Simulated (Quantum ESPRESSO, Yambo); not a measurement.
# Excitons of SnS2 (P-3m1) on ever denser meshes, part 2 of 5

Wanted: excitons and ε₂ of SnS2 (P-3m1), with cost.

Quantum ESPRESSO 7.5 and Yambo 5.3.0; PBE and many-body steps on it, plane waves. Known limits of the many-body steps: not at the basis limit; no spin-orbit coupling; bindings not settled in the k mesh.

So far. Step 4 (Screening and self-energy, 6×6×4 mesh, 117 bands …): The gap on the mesh goes from 1.44 eV to 2.40 eV, a correction of +0.96 eV. Step 5 (Empty states on the mesh, 6×6×4 mesh, 32 bands): On this mesh the gap is 1.444 eV.

**7. Excitons**

Light makes an electron and a hole together. The Bethe-Salpeter equation adds their screened attraction and their exchange, in a window of bands around the gap.

This step: Bethe-Salpeter equation on PBE with a scissors shift, plane waves, norm-conserving pseudopotentials.

bse3.in reads:

```
optics
bss
bse
em1s
dipoles
rim_cut
RandQpts= 1000000
RandGvec= 1 RL
Chimod= "HARTREE"
BSKmod= "SEX"
BSEmod= "resonant"
BSSmod= "d"
BSENGexx= 20 Ry
BSENGBlk= 4 Ry
% BSEQptR
 1 | 1 |
%
% BSEBands
 13 | 18 |
%
% BEnRange
 0 | 5 | eV
%
% BDmRange
 0.1 | 0.1 | eV
%
BEnSteps= 101
% BLongDir
 1 | 0 | 0 |
%
% BndsRnXs
 5 | 32 |
%
NGsBlkXs= 4 Ry
% LongDrXs
 1 | 1 | 1 |
%
% KfnQP_E
 0.926 | 1.0 | 1.0 |
%
WRbsWF
FFTGvecs= 38 Ry
```

Started as:

```bash
> OMP_NUM_THREADS=1 mpirun -n 4 yambo -F bse3.in -J bse3 -C bse3 > bse3.log
```

Log:

```text
 Yambo, version 5.3.0

 [02] CORE Variables Setup
 =========================

  [... cell, symmetries and grids as in the set-up ...]

  [02.05] Energies & Occupations
  ==============================

  [X] === General ===
  [X] Electronic Temperature                        :  0.000000  0.000000 [eV K]
  [X] Bosonic    Temperature                        :  0.000000  0.000000 [eV K]
  [X] Finite Temperature mode                       : no
  [X] El. density                                   :  0.50124E+24 [cm-3]
  [X] Fermi Level                                   :  7.443394 [eV]

  [X] === Gaps and Widths ===
  [X] Conduction Band Min                           :  1.444297 [eV]
  [X] Valence Band Max                              :  0.000000 [eV]
  [X] Filled Bands                                  :  17
  [X] Empty Bands                                   :   18   32
  [X] Direct Gap                                    :  1.885128 [eV]
  [X] Direct Gap localized at k                     :  11
  [X] Indirect Gap                                  :  1.444297 [eV]
  [X] Indirect Gap between kpts                     :   1  11
  [X] Last valence band width                       :  1.427713 [eV]
  [X] 1st conduction band width                     :  1.684421 [eV]

 [03] Transferred momenta grid and indexing
 ==========================================

 [BZ sampling] Q-grid is User defined and/or read from the database

 IBZ Q-points                                      :  24
 BZ  Q-points                                      :  144

 K/Q-points units:
 rlu = crystal or reduced units; cc = cartesian coordinates; iku = interal k-units

 Q [ 1]         [rlu]:  0.000000  0.000000  0.000000
 Q [ 2]         [rlu]:  0.000000  0.000000  0.250000
 Q [ 3]         [rlu]:  0.000000  0.000000 -0.500000
 Q [ 4]         [rlu]:  0.35732E-16  0.16667       0.0000
 Q [ 5]         [rlu]:  0.35732E-16  0.16667      0.25000
 Q [ 6]         [rlu]:  0.35732E-16  0.16667     -0.50000
 Q [ 7]         [rlu]:  0.71465E-16  0.33333       0.0000
 Q [ 8]         [rlu]:  0.71465E-16  0.33333      0.25000
 Q [ 9]         [rlu]:  0.71465E-16  0.33333     -0.50000
 Q [10]         [rlu]: -0.10720E-15 -0.50000       0.0000
     [... 12 further rows ...]
 Q [23]         [rlu]:  0.71465E-16  0.33333     -0.25000
 Q [24]         [rlu]: -0.166667  0.500000 -0.250000

  [03.01] X + BSE indexes
  =======================

   [03.01.01] Sigma indexes
   ========================

 [04] Coloumb potential Random Integration (RIM)
 ===============================================

  [04.01] RIM initialization
  ==========================

  * Diagonal components only detected *

  8 x (sBL volume)        :  0.030105 [a.u.]
  sBZ random points       :  1000000
  Points outside the sBZ  :   7994252
  RL volume               :  0.541887 [a.u.]
  Integrated volume       :  0.542276 [a.u.]

  [04.02] RIM integrals
  =====================

  Gamma point sphere radius             :  0.056428 [a.u.]
  Points outside the sphere             :   799564
  [Int_sBZ(q=0) 1/q^2]*(Vol_sBZ)^(-1/3) =:  7.694904
                                 should be <:  7.795600

  Summary of Coulomb integrals for non-metallic bands |Q|[au] RIM/Bare

  Q [1] 0.100000E-4 0.987083 * Q [2] 0.141044 0.996025
  Q [4] 0.175521 1.084584 * Q [5] 0.225169 1.046747
  Q [22] 0.225169 1.045646 * Q [3] 0.282088 1.005469
  Q [13] 0.304012 1.029769 * Q [6] 0.332237 1.012107
  Q [14] 0.335137 1.022835 * Q [7] 0.351043 1.022292
  Q [8] 0.378318 1.018179 * Q [23] 0.378318 1.017783
[...]
Q [18] 0.543349 1.008046 * Q [11] 0.545127 1.009157
  Q [12] 0.597364 1.006694 * Q [19] 0.608024 1.008026
  Q [20] 0.624169 1.007494 * Q [21] 0.670274 1.005910

 [05] External/Internal QP corrections
 =====================================

 [QP_apply] Action to be applied: USER defined scissor

  [05.01]  QP corrections report
  ==============================

  [K+QP] === General ===
  [K+QP] Electronic Temperature                     :  0.000000  0.000000 [eV K]
[...]
[K+QP] Empty Bands                                :   18   32
  [K+QP] Direct Gap                                 :  2.811128 [eV]
  [K+QP] Direct Gap localized at k                  :  11
  [K+QP] Indirect Gap                               :  2.370297 [eV]
  [K+QP] Indirect Gap between kpts                  :   1  11
  [K+QP] Last valence band width                    :  1.427713 [eV]
  [K+QP] 1st conduction band width                  :  1.684421 [eV]

  [coarse-grid] Minimum Bare Gap        [ev]:  1.444297
  [coarse-grid] Minimum Gap Correction  [ev]:  0.926000

  Eqp @ K [ 1]
  -128.9401  -84.7195  -84.7195  -84.7109  -20.9529  -20.9529  -20.9114  -20.8849
  -20.88487 -13.74348 -11.72440  -5.69536  -0.56660  -0.56660  -0.31708  -0.31708
    0.00000   2.84636   4.65454   6.40468   6.40468   9.79570  10.45968  10.45969
   11.58708  12.04010  12.04010  12.57452  12.96126  12.96127  14.64326  15.05441
  Eqp @ K [ 2]
  -128.9401  -84.7194  -84.7194  -84.7110  -20.9525  -20.9525  -20.9116  -20.8848
  -20.88477 -13.65976 -11.91348  -5.22742  -1.02005  -0.62320  -0.62320  -0.23506
[...]
Eqp @ K [ 3]
[...]
Eqp @ K [ 4]
[...]
Eqp @ K [ 5]
[...]
Eqp @ K [ 6]
[...]
Eqp @ K [ 7]
[...]
Eqp @ K [ 8]
[...]
Eqp @ K [ 9]
[...]
13.70239  13.74493  14.57943  15.31686  15.92695  16.12320  16.94031  17.77374
     [... 37 further rows ...]
   -0.41851   3.30667   6.20205   7.27292   7.45593   7.73431  10.38570  11.85105
   12.15654  13.08025  14.57672  15.23683  16.25445  16.76070  17.30823  17.92263

 [06] Dipoles
 ============

  [06.01] Setup: observables and procedures
  =========================================

  [WARNING] [x,Vnl] slows the Dipoles computation. To neglect it rename the ns.kb_pp file

  [WARNING] [r,Vnl^pseudo] included in position and velocity dipoles.

  [WARNING] In case H contains other non local terms, these are neglected

 [07] Static Dielectric Matrix
 =============================

 [WR./bse3//ndb.em1s]------------------------------------------------------------
  Brillouin Zone Q/K grids (IBZ/BZ)                :   24  144   24  144
  RL vectors                                       :  1809 [WF]
  Coulomb cutoff potential                         : none
  Electronic Temperature                           :  0.000000 [K]
  Bosonic    Temperature                           :  0.000000 [K]
  Static diel. fun.  energies                      : Perdew, Burke & Ernzerhof(X)+Perdew, Burke & Ernzerhof(C)
  wavefunctions                                    : Perdew, Burke & Ernzerhof(X)+Perdew, Burke & Ernzerhof(C)
  Global Gauge                                     : length
  X matrix size                                    :   73
  X band range                                     :    5   32
  X e/h energy range                               : -1.000000 -1.000000 [eV]
  X Time ordering                                  : T
  X Hxc Kernel                                     : HARTREE
  X Drude frequency                                :  0.000000  0.000000
  X poles                                          :  100.0000 [o/o]
  RL vectors in the sum                            :  1809
  [r,Vnl] included                                 : yes
  Field direction                                  :  0.577350E-5  0.577350E-5  0.577350E-5
  BZ energy Double Grid                            : no
  BZ energy DbGd points                            : 0
  BZ Q point size factor                           : -1.000000
  X Optical Averaged directions                    : none

 [08] Bethe Salpeter Equation driver
 ===================================

  [08.01] Bethe Salpeter Equation @q1
  ===================================

   [08.01.01] Transition pre-analysis @q1
   ======================================

   [08.01.02] Transition Groups build-up @q1
   =========================================

   [BSK] Transition groups (total):   48
   [BSK] Size (resonant):   720
   [BSK]         (total):   720
   [BSK] N. of matrices :  1

   [08.01.03] Loading Dipoles @q1
   ==============================

   [08.01.04] Independent Particles properties @q1
   ===============================================

   ==========================================================

   [BSE] Exchange components :   699
   [BSE] Correlation components :    73   439

    [08.01.05.01] Screened interaction header I/O
    =============================================

    [08.01.05.02] Main kernel loop
    ==============================

    [08.01.05.03] Wave-Function Phases
    ==================================

    [BSE] WF phases found       :  76.38889 [o/o]

   [08.01.06] BSE solver(s) @q1
   ============================

   [08.01.07] Diago Solver @q1
   ===========================

 [11] Game Over & Game summary
```

This step gave:

```
transitions in the window                                      : 720
direct gap of the transition levels                            : 2.811 eV
lowest state                                                   : 2.479 eV
first strong exciton (over a fiftieth of the strongest listed) : 2.616 eV
binding of the lowest state below the direct gap               : 0.3324 eV
Coulomb term of one mesh cell                                  : 0.2481 eV
```

The binding is 1.3 times the screened Coulomb term of one mesh cell (0.25 eV), so it is not shown settled.

The lowest state lies at 2.479 eV, 0.332 eV under the direct gap.

Lines within 3 meV are set at the lowest of them, and the highest group, which the list may cut short, is left out. Lines of the exciton spectrum (strongest = 100):

```
position (eV)  lines merged  strength, relative
        2.479             1                 0.0
        2.504             2                 0.0
        2.616             3                 100
        2.639             1                 0.0
        2.728             3                 0.0
        2.757             1                 0.0
        2.765             2                 0.0
        2.772             3                 1.7
        2.779             2                 0.0
        2.817             4                 0.0
```

The ε₂ has structure finer than the step of the table below, so its rows give means over 0.2 eV, whole bins alone (the curve runs from 0 to 5 eV). Peaks (eV: height): BSE 3.20: 9.95, 4.30: 26.9; no electron-hole interaction 3.40: 7.29, 4.75: 19.6.

Field along x; broadening 0.1 eV; transition window only. Limits: finite bands, cutoff and mesh; no spin-orbit coupling; exciton not shown settled in the k mesh. ε₂ against photon energy; means over each step:

```
photon energy (eV)     BSE  no electron-hole interaction
               0.2  0.0544                        0.0424
               0.4  0.0609                        0.0469
               0.6  0.0688                        0.0522
               0.8  0.0784                        0.0585
               1.0  0.0904                        0.0663
               1.2   0.106                        0.0758
               1.4   0.126                        0.0878
               1.6   0.153                         0.104
               1.8   0.193                         0.125
               2.0   0.256                         0.156
               2.2   0.380                         0.205
               2.4   0.763                         0.302
               2.6    2.03                         0.623
               2.8    1.77                          1.65
               3.0    4.21                          1.24
               3.2    8.45                          2.52
               3.4    4.70                          6.28
               3.6    6.23                          4.30
               3.8    6.45                          4.82
               4.0    10.1                          4.51
               4.2    17.7                          6.25
               4.4    20.2                          5.57
               4.6    9.15                          11.3
               4.8    6.50                          16.9
```

**8. Triplet (no exchange term)**

bse4.in, as its differences from bse3.in of step 7:

```diff
@@ -12,3 +12,3 @@
 BSSmod= "d"
-BSENGexx= 20 Ry
+BSENGexx= 1 RL
 BSENGBlk= 4 Ry
```

Started as:

```bash
> OMP_NUM_THREADS=1 mpirun -n 4 yambo -F bse4.in -J bse4,bse3_W -C bse4 > bse4.log
```

Log:

```text
 Yambo, version 5.3.0

 [02] CORE Variables Setup
 =========================

  [... cell, symmetries and grids as in the set-up ...]

  [02.05] Energies & Occupations
  ==============================

  [X] === General ===
  [X] Electronic Temperature                        :  0.000000  0.000000 [eV K]
  [X] Bosonic    Temperature                        :  0.000000  0.000000 [eV K]
  [X] Finite Temperature mode                       : no
  [X] El. density                                   :  0.50124E+24 [cm-3]
  [X] Fermi Level                                   :  7.443394 [eV]

  [X] === Gaps and Widths ===
  [X] Conduction Band Min                           :  1.444297 [eV]
  [X] Valence Band Max                              :  0.000000 [eV]
  [X] Filled Bands                                  :  17
  [X] Empty Bands                                   :   18   32
  [X] Direct Gap                                    :  1.885128 [eV]
  [X] Direct Gap localized at k                     :  11
  [X] Indirect Gap                                  :  1.444297 [eV]
  [X] Indirect Gap between kpts                     :   1  11
  [X] Last valence band width                       :  1.427713 [eV]
  [X] 1st conduction band width                     :  1.684421 [eV]

 [03] Transferred momenta grid and indexing
 ==========================================

 IBZ Q-points                                      :  24
 BZ  Q-points                                      :  144

 K/Q-points units:
 rlu = crystal or reduced units; cc = cartesian coordinates; iku = interal k-units

 Q [ 1]         [rlu]:  0.000000  0.000000  0.000000
 Q [ 2]         [rlu]:  0.000000  0.000000  0.250000
 Q [ 3]         [rlu]:  0.000000  0.000000 -0.500000
[...]
[K+QP] === Gaps and Widths ===
  [K+QP] Conduction Band Min                        :  2.370297 [eV]
  [K+QP] Valence Band Max                           :  0.000000 [eV]
  [K+QP] Filled Bands                               :  17
  [K+QP] Empty Bands                                :   18   32
  [K+QP] Direct Gap                                 :  2.811128 [eV]
  [K+QP] Direct Gap localized at k                  :  11
  [K+QP] Indirect Gap                               :  2.370297 [eV]
  [K+QP] Indirect Gap between kpts                  :   1  11
  [K+QP] Last valence band width                    :  1.427713 [eV]
  [K+QP] 1st conduction band width                  :  1.684421 [eV]

  [coarse-grid] Minimum Bare Gap        [ev]:  1.444297
  [coarse-grid] Minimum Gap Correction  [ev]:  0.926000

  Eqp @ K [ 1]
  -128.9401  -84.7195  -84.7195  -84.7109  -20.9529  -20.9529  -20.9114  -20.8849
  -20.88487 -13.74348 -11.72440  -5.69536  -0.56660  -0.56660  -0.31708  -0.31708
    0.00000   2.84636   4.65454   6.40468   6.40468   9.79570  10.45968  10.45969
[...]
Eqp @ K [ 2]
[...]
Eqp @ K [ 3]
[...]
Eqp @ K [ 8]
[...]
Eqp @ K [ 9]
[...]
[... 37 further rows ...]
   -0.41851   3.30667   6.20205   7.27292   7.45593   7.73431  10.38570  11.85105
   12.15654  13.08025  14.57672  15.23683  16.25445  16.76070  17.30823  17.92263

 [06] Dipoles
 ============

  [06.01] Setup: observables and procedures
  =========================================

  [WARNING] [r,Vnl^pseudo] included in position and velocity dipoles.

  [WARNING] In case H contains other non local terms, these are neglected

 [07] Static Dielectric Matrix
 =============================

    [08.01.05.02] Main kernel loop
    ==============================

    [08.01.05.03] Wave-Function Phases
    ==================================

    [BSE] WF phases found       :  76.38889 [o/o]

   [08.01.06] BSE solver(s) @q1
   ============================

   [08.01.07] Diago Solver @q1
   ===========================

 [11] Game Over & Game summary
```

The lowest triplet lies at 2.441 eV; without spin-orbit coupling triplets are dark, so no spectrum is read.

**9. Empty states on the mesh, 9×9×6 mesh, 32 bands**

This step: Quantum ESPRESSO 7.5; DFT, PBE, plane waves, norm-conserving pseudopotentials.

pw.in reads:

```
&control
  calculation = 'nscf'
  prefix = 'x'
  outdir = 'o'
  pseudo_dir = 'pseudo'
/
&system
  ibrav = 0
  nat = 3
  ntyp = 2
  ecutwfc = 84.0
  nbnd = 32
  force_symmorphic = .true.
/
&electrons
  conv_thr = 1e-9
  electron_maxstep = 80
  diago_full_acc = .true.
  diago_thr_init = 5e-6
/
ATOMIC_SPECIES
  Sn 118.71 Sn.upf
  S 32.06 S.upf
CELL_PARAMETERS angstrom
  3.6455998776 0.0000000284 0.0000000000
  -1.8227999634 3.1571820918 0.0000000000
  0.0000000000 0.0000000000 5.8934000000
ATOMIC_POSITIONS crystal
  Sn 0.0000000000 0.0000000000 0.0000000000
  S 0.3333333333 0.6666666667 0.2527495579
  S 0.6666666667 0.3333333333 0.7472504421
K_POINTS automatic
  9 9 6 0 0 0
```

Started as:

```bash
> OMP_NUM_THREADS=1 mpirun -n 4 pw.x -nk 4 -in pw.in > pw.out
```

Log:

```text
[banner, memory and clock lines left out]
Program PWSCF v.7.5 starts

     Atomic positions and unit cell read from directory:
     o/x.save/

     Message from routine setup:
     using ibrav=0 with symmetry is DISCOURAGED, use correct ibrav instead

     G-vector sticks info

     bravais-lattice index     =            0
     lattice parameter (alat)  =       6.8892  a.u.
     unit-cell volume          =     457.7530 (a.u.)^3
     number of atoms/cell      =            3
     number of atomic types    =            2
     number of electrons       =        34.00
[...]
7.4434   9.3638  11.1719  12.9221  12.9221  16.3131  16.9771  16.9771
[...]
k = 0.0000 0.0000 0.1031 (  5883 PWs)   bands (ev):

[...]
k = 0.0000 0.0000 0.2062 (  5912 PWs)   bands (ev):

[...]
7.2420  10.3401  11.2251  12.7195  12.7195  16.1857  16.5247  16.5247
    17.4376  19.5499  19.5499  19.6081  20.3157  20.5155  20.5155  23.4861

          k = 0.0000 0.0000-0.3093 (  5936 PWs)   bands (ev):

     [... further k-points ...]

     highest occupied, lowest unoccupied level (ev):     7.4548    8.8023

     XML data file, pseudopotentials, collected wavefunctions
```

Wall time 20 s (4 MPI ranks); peak memory 0.3 GiB.

This step gave:

```yaml
gap: 1.348 eV
k_of_the_valence_top: 0.1111, 0.1111, 0
k_of_the_conduction_bottom: 0, 0.4444, 0.3333
least_direct_gap: 1.888 eV
k_points_computed: 62
lowest_point_of_the_top_converged_band_above_the_valence_top: 14.12 eV
```

On this mesh the gap is 1.348 eV.

**10. Conversion and set-up**

This step: Yambo 5.3.0; conversion and set-up on PBE, plane waves, norm-conserving pseudopotentials.

Started as:

```bash
> (cd o/x.save; p2y > p2y.log; mv SAVE ../..); yambo > setup.log
```

Log:

```text
 Yambo, version 5.3.0

 [02] CORE Variables Setup
 =========================

  [02.01] Unit cells
  ==================

  Cell kind             :  HCP
  Atoms in the cell     :  Sn  S
  number of Sn atoms    :  1
  number of S  atoms    :  2

  List of atomic masses
  Mass of Sn    :  118.7100
  Mass of S     :  32.06000

  List of atomic coordinates    : [cc]
  Sn1       :  0.000000  0.000000  0.000000  order 1
  S1       : -0.313360E-7   3.97747      2.81485     order 2
  S2       :  3.444593  1.988737  8.322062  order 3

[...]
Q [ 1]         [rlu]:  0.000000  0.000000  0.000000
 Q [ 2]         [rlu]:  0.000000  0.000000  0.166667
 Q [ 3]         [rlu]:  0.000000  0.000000  0.333333
[...]
Q [ 8]         [rlu]:  0.23822E-16  0.11111     -0.50000
 Q [ 9]         [rlu]:  0.47643E-16  0.22222       0.0000
 Q [10]         [rlu]:  0.47643E-16  0.22222      0.16667
     [... 38 further rows ...]
 Q [49]         [rlu]:  0.23822E-16  0.11111     -0.16667
 Q [50]         [rlu]:  0.23822E-16  0.11111     -0.33333

 Remaining 12 points informations can be written running with -fatlog

  [03.01] X indexes
  =================

   [03.01.01] Sigma indexes
   ========================

 [06] Game Over & Game summary
```

[end of part 2 of 5]

[Paths, hosts, dates, memory and timing lines, banners, echoed tables and standing remarks are left out of the program output.]

[Logs are printed without paths, hosts, clocks, repeated set-up lines and the standing remarks that a program may print on its own settings, such as how far it seeks lower states.]

[Runs of the session that timed out or met a known fault of the program may be left out.]

[Hosts, paths, dates, database ids (printed as entryN), source tags and the programs' standing remarks are cut or masked in the printed files.]
